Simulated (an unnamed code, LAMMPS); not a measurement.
## Ionic liquid ethylammonium methanesulfonate on Au(111) at 450 K (112 atoms): a reference run and its variants

The cell holds 112 atoms: 36 Au, 12 C, 4 N, 44 H, 4 S and 12 O. Cell: a = 8.655 Å, b = 9.994 Å, c = 16.069 Å, α = 90.0°, β = 90.0°, γ = 90.0°. It derives from Au (Au(111), 3 layers of 3 x 4 atoms, a = 4.08 A). 4 ethylammonium, 4 methanesulfonate placed at random, at 1.24 g/cm³, on a fixed slab of Au(111), 3 layers of 3 x 4 atoms, a = 4.08 Å, filling the gap to the slab's periodic image; overlaps pushed apart, then 10 ps at 700 K with 12-6 metals of Heinz, Vaia, Farmer and Naik (J. Phys. Chem. C 112, 17281 (2008)); MMFF94 bonds, angles, torsions, charges and radii (Halgren, J. Comput. Chem. 17, 490 (1996)) in harmonic and 12-6 forms; charges of ions scaled by 0.8. Snapshot after 30 ps at 450 K and fixed volume. Regions: solid, 36 atoms (36 Au); liquid, 76 atoms (12 C, 4 N, 44 H, 4 S and 12 O).

Geometry: as built.

Reference run: Kohn-Sham DFT, PBE+D3(BJ), PAW (set soft_2, large core), plane waves (unnamed code), cutoff 420 eV, k-mesh 2×2×1, gaussian smearing of 0.025 eV.

```
r.m.s. force component                           : 0.9883 eV/Å
pressure                                         : 2.872 GPa
spacing of highest filled and lowest empty level : 0.0289 eV
SCF cycles                                       : 27
time                                             : 4.5 min on 4 threads of Arm Neoverse V2, shared host
```

Variants, in no order:
A. functional LDA (no dispersion, small core)
B. Γ point alone
C. cutoff 200 eV
D. k-mesh 3×3×2

**Question.** Rank the variants by how far their forces lie from the reference's, least first.

D, B, A, C.

```
                                      variant  Δ force, r.m.s. (meV/Å)  share of r.m.s. force (%)
                              D. k-mesh 3×3×2                     10.7                       1.08
                             B. Γ point alone                     93.3                       9.44
A. functional LDA (no dispersion, small core)                      241                       24.3
                             C. cutoff 200 eV                      417                       42.2
```

[Logs are printed without paths, hosts, clocks, repeated set-up lines and the standing remarks that a program may print on its own settings, such as how far it seeks lower states.]

[Hosts, paths, dates, database ids (printed as entryN), source tags and the programs' standing remarks are cut or masked in the printed files.]

[The MMFF94 radii named for the starting cell were scaled by 0.96; in molecules described by MMFF94, hydrogen bound to N, O or S took a small fixed 12-6 site in their place.]
